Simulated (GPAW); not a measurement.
BaF2 (Fm-3m): refractive index against wavelength

The refractive index of BaF2 (Fm-3m) below the direct gap (6.86 eV on the mesh) is read from one computed spectrum, n = √(Re ε).

Symmetry: Fm-3m, No. 225, cubic system. Conventional cell: a = 6.200 Å, b = 6.200 Å, c = 6.200 Å, α = 90.00°, β = 90.00°, γ = 90.00°. Ba on site a has 8 F at 2.68 Å as nearest neighbours. F on site c is surrounded by 4 Ba at 2.68 Å.

Method: GPAW 26.7.0, PBE, RPA, k-mesh 10×10×10, local fields up to 60 eV, Lorentzian half width 0.15 eV.

Launch of the response step: `OMP_NUM_THREADS=1 python df.py`. The run took 2.8 min, its band step included, on 1 thread of Arm Neoverse V1, with other jobs on the host.

| wavelength (nm) | photon energy E (eV) | n |
| --- | --- | --- |
| 633 | 1.959 | 1.5140 |
| 532 | 2.331 | 1.5188 |
| 450 | 2.755 | 1.5255 |
| 405 | 3.061 | 1.5313 |
| 365 | 3.397 | 1.5386 |
| 308 | 4.025 | 1.5555 |
| 266 | 4.661 | ? |

In the single-oscillator model n² − 1 = E₀E_d/(E₀² − E²), so 1/(n² − 1) = E₀/E_d − E²/(E₀E_d) is linear in E².

Working, on the rows shown:

| x = E² (eV²) | y = 1/(n² − 1) |
| --- | --- |
| 3.83641 | 0.773876 |
| 5.43137 | 0.765255 |
| 7.59115 | 0.753494 |
| 9.37179 | 0.743561 |
| 11.5384 | 0.731374 |
| 16.2043 | 0.704434 |

Means: x̄ = 8.9956, ȳ = 0.74533. Σ(x − x̄)(y − ȳ) = -0.5607, Σ(x − x̄)² = 99.87. Slope = -0.5607 / 99.87 = -0.005615; intercept = ȳ − slope · x̄ = 0.79584. Turned back into n, the line misses the rows shown by at most 0.00027.

Q: What does the fit predict for the withheld row, and how well does it do?

A: At x = 21.725 the line gives y = 0.67386, that is 1.5761. The run gave 1.5780, so the extrapolation is off by 0.0019, 3 % of the range in the table.

Refitted with all rows, the slope is -0.005741 and the intercept 0.79681. These give E₀ = √(intercept/−slope) = 11.78 eV and E_d = E₀/intercept = 14.8 eV; E₀ is 1.7 times the direct gap. The electronic limit at long wavelengths, without lattice vibrations, is n = √(1 + 1/intercept) = 1.502. Excitons are left out; PBE gaps are as a rule too small. The values come from a sum over the points of one k-mesh and carry its error, which grows as the direct gap shrinks. This version of GPAW has incomplete matrix elements in the optical limit, which can lower ε − 1 by up to a tenth where first-row anions or d states rule. Spin-orbit coupling is left out.
